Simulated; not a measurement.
# Ta_Zn in ZnS (F-43m), charge −1, part 2 of 2

How does the lattice of ZnS (F-43m) respond to Ta_Zn at charge −1, and which states lie at the filling edge? The model is a cell of 54 host atoms with 1 Zn taken out and 1 Ta put in.

Plane-wave PAW DFT, r2SCAN; relaxation and single points of a defect supercell at fixed charge in a uniform background.

So far: Set-up; Relaxing the atoms, r2SCAN.

## 3. Levels and charges at this geometry

Level of this step: plane-wave PAW DFT, r2SCAN; single point of a charged defect supercell on the structure relaxed with r2SCAN; PAW set soft_1.

The relaxed structure is kept and the sampling changed to a 2×2×2 shifted mesh. This run also reports how far each state near the gap is spread.

The sampling is now a 2×2×2 shifted mesh.

Input file qm1.point/input.yaml:

```yaml
crystal:
  checkpoint: "../qm1.relax.run"
  host: checkpoint
total_charge: -1
basis:
  ecutwfc: 500
  xc_grid: 2
hamiltonian:
  xc: r2scan
  pseudopotentials: { kind: paw, paw: { folder: soft_1 } }
kpoints:
  mp_grid: { grid: [2, 2, 2], shift: [0.5, 0.5, 0.5] }
scf:
  occupations: { method: fermi_dirac, width: 0.01 }
  max_iter: 80
output:
  forces: true
  eigenvalues: true
  charged_corrections:
    epsilon: 6.09
    static_epsilon: 9.21
    defect_position: [0.666667, 0.333333, 0.666667]
  eigenstates: { localisation: true }
  populations: true
  band_densities: [{ bands: [v1, v1] }, { bands: [c1, c1] }]
  write_density: true
  write_potential: true
  volumetric_format: npy
checkpoint:
  read: "../qm1.relax.run"
  write: "../qm1.point.run"
  compress: false
  write_wavefunctions: false
  write_every: 100000
```

Run with:

```
$ dft run input.yaml --threads 8 --pin off --max-ram 15073MiB --backend cpu --events-out ev --progress --plain --runs-dir out
```

Numbers of over 12 decimals in the logs are rounded to 6 here.

Output:

```text
[...]
crystal.checkpoint: the structure is that of <dir>, a `relax` run, at its step 6: its result, under r2scan at a charge of -1 e; 54 atoms read, 0 with a starting moment; crystal.structure_sha256 for this input is
[...]
Crystal: 54 atoms, lattice volume = 1057.178 Å³
Basis set: ecut = 500 eV, 26813 PW (Γ), exchange–correlation on 180×180×180 points (8 copies of the dense FFT grid, shifted against one another)
Bands: 298, of which v1, the nominal top of the filled ones, is band 244 counted from 1 (243 counted from 0)
Symmetry: 1 space group operations
[...]
k-points: 4 of 8 (time reversal used)
[...]
Stability of the state it starts from, as read at its close in the unpolarized treatment: not read negative (Ritz values of 1 − χ₀K, real part plus size of imaginary part, from 1.0 to 1.7, by its mixing steps under no symmetry)
[...]
SCF iter  19: F=-120910.065424 eV  HF=-120910.065424 eV  |F-HF|=5.19e-8  |Δ(HF+E_count)|=   9.43e-9  Δρ=1.97e-6  dr2=5.83e-8  dr2_τ=4.01e-10  ethr=2.05e-11  ⟨swp⟩=24.2  Hψ=12499  notcnv=0
SCF 1 converged in 19 iterations: F = -120910.065424 eV  dr2 = 5.83e-8
[...]
SCF converged after 19 iterations
Free energy (F): -120910.065424 eV
[...]
Internal energy: -120910.054273 eV  (E = F + TS)
E sigma→0 (E₀):  -120910.059848 eV
Entropy (-TS):   -0.011151 eV (-0.206 meV/atom)
Fermi energy:    8.867085 eV
[...]
--- Forces (eV/Å), atoms counted from 1 ---
  atom   1  Zn     0.03845272     0.06471910     0.03855731
  atom   2  S     -0.03145035     0.13406520    -0.03281046
  [... 2 atoms left out ...]
  atom   5  Zn    -0.03197996     0.02744268    -0.11949952
  [... 16 atoms left out ...]
  atom  22  S      0.04866160     0.04620308     0.04894700
  [... 1 atom left out ...]
  atom  24  S      0.08365885     0.08086860    -0.17426267
  atom  25  Zn     0.02322368    -0.11713394    -0.03180448
  [... 2 atoms left out ...]
  atom  28  S      0.08450093    -0.17817332     0.08441099
  [... 6 atoms left out ...]
  atom  35  Zn     0.02708777    -0.03352909    -0.12019628
  [... 1 atom left out ...]
  atom  37  Zn    -0.11902596     0.02643438    -0.03399367
  [... 2 atoms left out ...]
  atom  40  S     -0.17372368     0.08345627     0.08457169
  [... 2 atoms left out ...]
  atom  43  Zn     0.06711679     0.06795752     0.09556732
  [... 3 atoms left out ...]
  atom  47  Ta    -0.12439754    -0.12148967    -0.12496617
  [... 7 atoms left out ...]
  max |Σ_I F_I| component: 3.98e-4 eV/Å
--- Charged-cell corrections in eV (Makov–Payne, q = -1.000 e, ε = 6.090 of the electrons, 9.210 with the ions) ---
[...]
E_corr1          = +0.335193  (monopole, q²α_M/2εL)
  F Makov-Payne    = n/a  (the rows are of the electrons' constant alone; dft place-levels tells what screens the charge)
[...]
--- Band table (eV) ---
[...]
[... further k-points left out ...]
--- Löwdin populations: 54 sites ---
  site symbol       q [e]
     0     Zn     10.6867
     1      S      7.1374
  [... 2 atoms left out ...]
     4     Zn     10.7109
  [... 16 atoms left out ...]
    21      S      6.8302
  [... 1 atom left out ...]
    23      S      6.7983
    24     Zn     10.7108
  [... 2 atoms left out ...]
    27      S      6.7976
  [... 6 atoms left out ...]
    34     Zn     10.7110
  [... 1 atom left out ...]
    36     Zn     10.7108
  [... 2 atoms left out ...]
    39      S      6.7980
  [... 2 atoms left out ...]
    42     Zn     10.7125
  [... 3 atoms left out ...]
    46     Ta     12.9163
  [... 7 atoms left out ...]
  spilling = 0.011139 (of n_electrons = 488.000000)
--- Band densities, each state counted as filled ---
  window                                       electrons  max residual (eV)  cut levels
  bands: [v1, v1]                               2.000000             3.0e-9           1
  bands: [c1, c1]                               2.000000             1.9e-4           0
```

It took 2.4 min on 8 threads of Intel Xeon Platinum 8259CL at 2.50GHz (Skylake/Cascade Lake), shared host; peak memory 7.4 GiB.

Under r2SCAN at a 2×2×2 shifted mesh the largest force component on this structure is 0.18 eV/Å, so it isn't at rest in these settings.

States next to the filling edge at the first k-point, on the run's own zero (eigenstates.tsv). The participation number counts the atoms that a state is spread over, of 54; bands count from 0.

```tsv
spin	band	energy (eV)	occupation	participation	largest share on	share
both	239	5.207	2.00	40.2	S54	0.04
both	240	5.604	2.00	37.2	S42	0.04
both	241	5.604	2.00	37.2	S8	0.04
both	242	8.630	2.00	4.0	Ta47	0.48
both	243	8.630	2.00	4.0	Ta47	0.49
both	244	8.860	1.35	52.6	Ta47	0.03
both	245	9.365	0.00	13.6	Ta47	0.23
both	246	9.629	0.00	10.6	Ta47	0.27
both	247	9.630	0.00	10.7	Ta47	0.27
both	248	9.689	0.00	47.1	Ta47	0.05
both	249	9.769	0.00	50.6	Zn13	0.04
```

Löwdin populations of the atoms near the centre, and their excess over far atoms of the same element, which can also hold differences between inequivalent host sites (the log counts sites from 0):

```tsv
atom	distance from the centre (Å)	electrons	excess
Ta47	0.05	12.916	-
S24	2.33	6.798	-0.344
S28	2.33	6.798	-0.345
S40	2.34	6.798	-0.345
S22	2.42	6.830	-0.312
Zn37	3.80	10.711	0.025
Zn25	3.80	10.711	0.025
Zn35	3.80	10.711	0.025
```

Valence density in the ac plane at fractional y = 0.333, through the centre, with atoms of Zn and Ta within 0.45 Å of it. It is the smooth field of the valence electrons, not physical close to the nuclei.

Values in e/Å³, 13 rows by 16 columns, each cell a mean:
```
 7  1  0  1  1  7  2  0  0  0  5  4  0  0  0  2
 0  0  0  1  1  0  0  0  1  1  0  0  0  0  1  0
 0  0  0  0  0  0  0  0  0  1  0  0  0  0  0  0
 2  0  0  0  2  4  0  0  0  1  3  1  0  0  0  3
14  1  0  0  2 16  2  0  0  1  4  4  1  0  0  5
 1  0  0  1  1  0  0  0  1  1  1  1  0  1  1  0
 0  0  0  0  0  0  0  0  0  1  0  0  0  0  0  0
 1  0  0  0  1  1  0  0  0  0  1  0  0  0  0  1
15  1  0  0  3 18  2  0  0  1 16  6  0  0  0  7
 2  1  0  1  1  2  1  0  1  1  1  2  0  1  1  1
 0  0  0  1  1  0  0  0  0  1  0  0  0  0  1  0
 0  0  0  0  0  0  0  0  0  0  0  0  0  0  0  0
 9  0  0  0  2 14  1  0  0  1 13  3  0  0  0  7
```
Columns run along a (11.4 Å), rows up along c (11.4 Å). Atoms in or near the plane, at fractional coordinates: Zn at (0.00, 0.00), Zn at (0.00, 0.34), Zn at (0.00, 0.66), Zn at (0.34, 0.00), Zn at (0.33, 0.33), Zn at (0.33, 0.66), Zn at (0.67, 0.00), Zn at (0.67, 0.33), Ta at (0.67, 0.66).

Electrostatic potential energy in the ac plane at fractional y = 0.333, through the centre, with atoms of Zn and Ta within 0.45 Å of it. With pseudopotentials it is smooth inside the atoms' cores, unlike the true potential.

Ten even steps from '_' (-58 eV) to '@' (10 eV), each cell a mean:
```
__..==%%@@@@@@@@%%**::__..++%%@@@@@@@@##==____--##@@@@@@@@@@**::
++==**%%@@%%####%%%%##++++##@@@@%%##%%%%%%**++++%%@@@@%%##%%@@%%
@@@@@@@@@@%%##**##%%@@@@@@@@@@@@%%****%%@@@@@@@@@@@@@@%%**##%%@@
@@@@@@@@@@@@@@%%##%%@@@@@@@@@@@@@@%%##%%@@@@@@@@@@@@@@@@%%##%%@@
@@@@@@@@@@@@@@@@@@@@@@@@@@@@@@@@@@@@@@%%@@@@@@@@@@@@@@@@@@@@@@@@
@@@@@@@@@@@@@@@@%%%%%%@@@@@@@@@@@@@@%%####%%@@@@@@@@@@@@@@%%%%%%
==##@@@@@@@@@@%%**----++%%@@@@@@@@%%##==::--**%%@@@@@@@@@@##==::
__::**@@@@@@@@@@**..____==%%@@@@@@@@##==____..++%%@@@@@@@@##--__
__..==%%@@@@@@@@%%==..__::**@@@@@@@@%%**--____--**%%@@@@@@@@**::
++==**%%@@%%##%%%%%%**==++##@@@@%%%%%%%%##++====##%%%%####%%%%##
@@@@@@@@@@%%##**##@@@@@@@@@@@@@@%%####%%@@%%%%%%%%@@@@%%**##%%@@
@@@@@@@@@@@@%%%%%%%%@@@@@@@@@@@@@@%%%%%%@@@@@@@@@@@@@@@@%%##%%@@
@@@@@@@@@@@@@@@@@@@@@@@@@@@@@@@@@@@@@@@@@@@@@@@@@@@@@@@@@@@@@@@@
%%@@@@@@@@@@@@@@%%%%%%@@@@@@@@@@@@@@@@%%%%%%@@@@@@@@@@@@@@%%####
--##@@@@@@@@@@%%**----++%%@@@@@@@@@@%%++----**@@@@@@@@@@@@##==::
__::**@@@@@@@@@@**..____==%%@@@@@@@@%%==____..++@@@@@@@@@@##--__
__..==%%@@@@@@@@%%++..__::**@@@@@@@@@@##--____--##@@@@@@@@@@##--
**++**%%@@%%##%%%%%%##++++##@@@@%%##%%@@%%**==++##@@%%####%%@@%%
@@@@@@@@@@%%##**##@@@@@@%%@@@@@@%%##**%%@@@@@@%%@@@@@@##**##%%@@
@@@@@@@@@@@@%%%%%%%%@@@@@@@@@@@@@@%%%%%%@@@@@@@@@@@@@@@@%%##%%@@
@@@@@@@@@@@@@@@@@@@@@@@@@@@@@@@@@@@@@@@@@@@@@@@@@@@@@@@@@@@@@@@@
@@@@@@@@@@@@@@@@%%##%%@@@@@@@@@@@@@@@@%%##%%@@@@@@@@@@@@@@%%%%%%
==##@@@@@@@@@@@@**--::==##@@@@@@@@@@%%==::--**%%@@@@@@@@@@##==::
__::**@@@@@@@@@@**::____--##@@@@@@@@%%==____..++%%@@@@@@@@##--__
```
Columns run along a (11.4 Å; values clipped at the 3rd and 97th percentile), rows up along c (11.4 Å). Atoms in or near the plane, at fractional coordinates: Zn at (0.00, 0.00), Zn at (0.00, 0.34), Zn at (0.00, 0.66), Zn at (0.34, 0.00), Zn at (0.33, 0.33), Zn at (0.33, 0.66), Zn at (0.67, 0.00), Zn at (0.67, 0.33), Ta at (0.67, 0.66).

From the caveats of place-levels on the r2SCAN run of this state at a 2×2×2 shifted mesh, each cut to its opening words:

- charge −1: the host's ions (past the first shell or, of a walk that freed a part, those that it held) aren't shown at rest: they stand up to 0.046 Å off their sites, 0.21 [...]

## 4. Summary of results

| Property | Result |
| --- | --- |
| charge | −1 |
| total moment | none, the run has no spin polarisation |
| energy over the lowest state of this charge, uncorrected | 0.30 eV |
| energy gained in the first finished relaxation of this state as set up | 0.70 eV, from the randomly displaced start |
| largest displacement from the ideal sites | 0.09 Å |
| neighbours of Ta47 | S 2.35, S 2.35, S 2.35, S 2.38, Zn 3.80, Zn 3.80, Zn 3.80, Zn 3.80, Zn 3.80, Zn 3.80, Zn 3.81, Zn 3.81, Zn 3.81, Zn 3.85 Å |
| move of Ta47 off its site | 0.05 Å |
| states at the filling edge | filled in part |

In words: At charge −1 the cell relaxes by 0.70 eV from its start (a figure that depends in part on that start) in its first finished relaxation; after the last one (r2SCAN) atoms stand up to 0.09 Å from the ideal sites. place-levels (r2SCAN) holds charge −1 at 2 μB (lowest) and 0 μB (0.31 eV over the lowest), and puts (0/−1) at 3.12 eV above the valence top, with a gap of 2.70 eV. Another run of this charge, with another spin or start, lies 0.30 eV lower under r2SCAN at a 2×2×2 shifted mesh, so this is not the ground state. The energy fell by 0.703 eV from the randomly displaced start; against the sites as typed, S22 ends farthest off, by 0.09 Å, once the mean shift is taken out. Under r2SCAN at a 2×2×2 shifted mesh, some levels at the filling edge are filled in part, under a smearing of 0.01 eV. What this leaves open: r2SCAN makes the gap too small and tends to spread out bound carriers; spin–orbit coupling, which can matter with heavy atoms, is left out; force components of up to 0.18 eV/Å remain in a run at the final settings.

[Logs are printed without paths, hosts, clocks, repeated set-up lines and the standing remarks that a program may print on its own settings, such as how far it seeks lower states.]

[Hosts, paths, dates, database ids (printed as entryN), source tags and the programs' standing remarks are cut or masked in the printed files.]

[A defect's name tells the site on which it was built; relaxed atoms can leave that site.]

[For some hosts the program warned that the k-mesh of the response run may be too coarse for force constants and the static dielectric constant; such warnings are not shown here.]
